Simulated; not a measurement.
# Collinear magnetic orders of RbMnF3, part 2 of 2

Aim: find out whether RbMnF3 carries moments, and which collinear order costs least.

Plane-wave spin-polarised DFT; first run at LDA with U = 4 eV on Mn d; each input names its own settings.

So far, largest site moment (μB): step 2 (start 1: ferro +) 4.22; step 3 (start 2: antiferro q=(1/2,1/2,1/2) +−) 4.20; step 4 (start 3: antiferro q=(0,0,1/2) +−) 4.21.

**5. Start 4: antiferro q=(0,1/2,1/2) +−**

Level of this step: LDA with U = 4 eV on Mn d; plane-wave spin-polarised DFT, collinear, default PAW files, self-consistent single point.

The shells start from the occupation matrices of the lowest run so far, in the hope that the orders share one orbital state.

The cell is doubled to 10 atoms to hold this order.

This run holds the same structure in another cell (b 4.232 → 8.465 Å, c 8.465 → 5.986 Å, α 90.0 → 45.0°).

input.yaml

```yaml
crystal:
  lattice:
    - [4.23247214, 0.0, 0.0]
    - [0.0, 8.46494428, 0.0]
    - [0.0, 4.23247214, 4.23247214]
  atoms:
    - { symbol: Rb, position: [0.0, 0.0, 0.0] }
    - { symbol: Rb, position: [0.0, 0.5, 0.0] }
    - { symbol: Mn, position: [0.5, 0.0, 0.5], spin: 4.5 }
    - { symbol: Mn, position: [0.5, 0.5, 0.5], spin: -4.5 }
    - { symbol: F, position: [0.5, 0.75, 0.5] }
    - { symbol: F, position: [0.5, 0.25, 0.5] }
    - { symbol: F, position: [0.5, 0.25, 0.0] }
    - { symbol: F, position: [0.5, 0.75, 0.0] }
    - { symbol: F, position: [0.0, 0.0, 0.5] }
    - { symbol: F, position: [0.0, 0.5, 0.5] }
magnetization:
  spin_polarized: true
kpoints:
  mp_grid: { grid: [6, 3, 6] }
hamiltonian:
  xc: lda
  hubbard:
    occupation_matrices:
      a1_more:
        matrix:
          - [0.9944, 0.0, 0.0, 0.0, 0.0]
          - [0.0, 0.998, 0.0, 0.0, 0.0]
          - [0.0, 0.0, 0.998, 0.0, 0.0]
          - [0.0, 0.0, 0.0, 0.9944, 0.0]
          - [0.0, 0.0, 0.0, 0.0, 0.998]
      a1_less:
        matrix:
          - [0.0855, 0.0, 0.0, 0.0, 0.0]
          - [0.0, 0.0294, 0.0, 0.0, 0.0]
          - [0.0, 0.0, 0.0294, 0.0, 0.0]
          - [0.0, 0.0, 0.0, 0.0855, 0.0]
          - [0.0, 0.0, 0.0, 0.0, 0.0294]
    sites:
      - { site: 2, l: d, u_eff: 4.0, starting_ns: [{ spin: up, occupation_matrix: a1_more }, { spin: down, occupation_matrix: a1_less }] }
      - { site: 3, l: d, u_eff: 4.0, starting_ns: [{ spin: up, occupation_matrix: a1_less }, { spin: down, occupation_matrix: a1_more }] }
    projectors: ortho-atomic
scf:
  occupations: { method: fermi_dirac, width: 0.1 }
  lower_state_search: "off"
checkpoint:
  write: ground.run
  compress: false
  write_wavefunctions: false
  write_every: 100000
```

On the command line:

```console
> dft run input.yaml --threads 4 --pin off --max-ram 8192MiB --backend cpu --events-out ev --progress --plain --runs-dir out
```

Numbers of over 12 decimals in the logs are rounded to 6 here.

Log:

```text
[...]
Crystal: 10 atoms, lattice volume = 151.639 Å³
Basis set: ecut = 420 eV, 2995 PW (Γ)
Bands: 60, of which v1, the nominal top of the filled ones, is band 45 counted from 1 (44 counted from 0)
Symmetry: 16 space group operations
[...]
k-points: 24 of 108
[...]
Starting moments: Σ|m| = 9 μB on 2 of 10 sites
[...]
Free energy (F): -18793.158552 eV
[...]
Internal energy: -18793.158552 eV  (E = F + TS)
E sigma→0 (E₀):  -18793.158552 eV
Entropy (-TS):   -0.000000 eV (-0.000 meV/atom)
Fermi energy:    7.377556 eV
[...]
--- Specified on-site occupations, and those of the state reported ---
  electrons in the specified blocks: 10.4840 specified, 10.4808 found
[...]
Occupation matrices written to <dir>
[key lines of the parts left out:]
SCF converged after 13 iterations
Magnetization: 0.0000 μB (45.0000 up, 45.0000 down)
```

Wall time 5.7 s (4 threads of Arm Neoverse V1, shared host); peak memory 0.8 GiB; 22 s of CPU time.

The run ends antiferromagnetic, with moments up to 4.20 μB, 4.25 meV an atom below the first run in free energy.

**6. Order 5, typed as ferro +**

The same order again, its shells started from the orbital state of the lowest run.

input.yaml

```yaml
crystal:
  lattice:
    - [4.23247214, 0.0, 0.0]
    - [0.0, 4.23247214, 0.0]
    - [0.0, 0.0, 4.23247214]
  atoms:
    - { symbol: Rb, position: [0.0, 0.0, 0.0] }
    - { symbol: Mn, position: [0.5, 0.5, 0.5], spin: 4.5 }
    - { symbol: F, position: [0.5, 0.0, 0.5] }
    - { symbol: F, position: [0.5, 0.5, 0.0] }
    - { symbol: F, position: [0.0, 0.5, 0.5] }
magnetization:
  spin_polarized: true
kpoints:
  mp_grid: { grid: [6, 6, 6] }
hamiltonian:
  xc: lda
  hubbard:
    occupation_matrices:
      a1_more:
        matrix:
          - [0.9944, 0.0, 0.0, 0.0, 0.0]
          - [0.0, 0.998, 0.0, 0.0, 0.0]
          - [0.0, 0.0, 0.998, 0.0, 0.0]
          - [0.0, 0.0, 0.0, 0.9944, 0.0]
          - [0.0, 0.0, 0.0, 0.0, 0.998]
      a1_less:
        matrix:
          - [0.0855, 0.0, 0.0, 0.0, 0.0]
          - [0.0, 0.0294, 0.0, 0.0, 0.0]
          - [0.0, 0.0, 0.0294, 0.0, 0.0]
          - [0.0, 0.0, 0.0, 0.0855, 0.0]
          - [0.0, 0.0, 0.0, 0.0, 0.0294]
    sites:
      - { site: 1, l: d, u_eff: 4.0, starting_ns: [{ spin: up, occupation_matrix: a1_more }, { spin: down, occupation_matrix: a1_less }] }
    projectors: ortho-atomic
scf:
  occupations: { method: fermi_dirac, width: 0.1 }
  lower_state_search: "off"
checkpoint:
  write: ground.run
  compress: false
  write_wavefunctions: false
  write_every: 100000
```

Log:

```text
[...]
Crystal: 5 atoms, lattice volume = 75.820 Å³
Basis set: ecut = 420 eV, 1503 PW (Γ)
Bands: 30, of which v1, the nominal top of the filled ones, is band 23 counted from 1 (22 counted from 0)
Symmetry: 48 space group operations
[...]
k-points: 20 of 216
[...]
Starting moments: Σ|m| = 4.5 μB on 1 of 5 sites
[...]
Free energy (F): -9396.558012 eV
[...]
Internal energy: -9396.558012 eV  (E = F + TS)
E sigma→0 (E₀):  -9396.558012 eV
Entropy (-TS):   -0.000000 eV (-0.000 meV/atom)
Fermi energy:    7.487626 eV
[...]
--- Specified on-site occupations, and those of the state reported ---
  electrons in the specified blocks: 5.2420 specified, 5.2321 found
[...]
Occupation matrices written to <dir>
[key lines of the parts left out:]
SCF converged after 12 iterations
Magnetization: 5.0000 μB (25.0000 up, 20.0000 down)
```

Wall time 2.4 s (4 threads); peak memory 0.44 GiB; 8.8 s of CPU time.

The run ends ferromagnetic, with moments up to 4.22 μB.

It ends on the same state as the earlier run of this order.

**7. Energies of the orders**

Lowest of the starts tried; no proof of the ground state. Ranking, by row:

```
                 typed order        final state  order kept  energy over the lowest (meV an atom)  energy (meV a magnetic atom)  largest moment (μB)  net moment (μB a cell)  atoms
antiferro q=(1/2,1/2,1/2) +-  antiferromagnetic         yes                                     0                             0                4.196                       0     10
  antiferro q=(0,1/2,1/2) +-  antiferromagnetic         yes                                 1.841                         9.207                4.204                       0     10
    antiferro q=(0,0,1/2) +-  antiferromagnetic         yes                                  3.87                         19.35                4.211                       0     10
                     ferro +      ferromagnetic         yes                                 6.094                         30.47                4.219                       5      5
```

**8. Do the couplings give these energies?**

Couplings from a run on the lowest state (constrained moments), the nearest shells, then any above a tenth of the largest J:

```
 pair  distance (Å)  mean J (meV)  range within the shell (meV)
Mn–Mn          4.23         -2.46                             0
Mn–Mn          5.99       -0.0359                             0
Mn–Mn          7.33      -0.00162                             0
Mn–Mn          8.46       0.00615                             0
Mn–Mn          9.46        1.6e-4                             0
```

With E = −Σ J e·e over ordered pairs, summed pair by pair out to 10.37 Å, the orders cost (meV a magnetic atom):

```
                 typed order  self-consistent  from the couplings
antiferro q=(1/2,1/2,1/2) +-              0.0                 0.0
  antiferro q=(0,1/2,1/2) +-              9.2                 9.3
    antiferro q=(0,0,1/2) +-             19.3                19.1
                     ferro +             30.5                29.6
```

**9. What came out**

```yaml
lowest_state_found: antiferromagnetic (typed antiferro q=(1/2,1/2,1/2) +−)
largest_site_moment_in_that_state: 4.20 μB
net_moment_a_cell_in_that_state: 0 μB
next_state: antiferromagnetic, 9.21 meV a magnetic atom higher
```

**Reading.** Of the runs that finished, the antiferromagnetic state from the start «antiferro q=(1/2,1/2,1/2) +−» lies lowest, with moments up to 4.20 μB, 9.2 meV a magnetic atom below the next, another antiferromagnetic state. The moments on Mn change by no more than 1 % between the orders, so they keep their size. The couplings rank the orders as the self-consistent runs do; the largest miss is 0.894 meV, on an order at 30.5 meV.

Caveats: Only 4 distinct collinear end states were compared; further patterns, canted and longer-period orders are not in the ranking. The cell is a computed entry of a database, at its computed volume; whether it is the phase that this substance takes at low temperature was not checked, so the results belong to this structure alone. The program's own search for lower states was off in the run that this rests on.

[Logs and program files are shortened in this print: banners, set-up blocks, solver, clock and traceback lines can be left out without a mark of their own.]

[Logs are printed without paths, hosts, clocks, repeated set-up lines and the standing remarks that a program may print on its own settings, such as how far it seeks lower states.]

[Hosts, paths, dates, database ids (printed as entryN), source tags and the programs' standing remarks are cut or masked in the printed files.]

[Where a cell is said to come from a database of computed structures, the database is the Materials Project.]
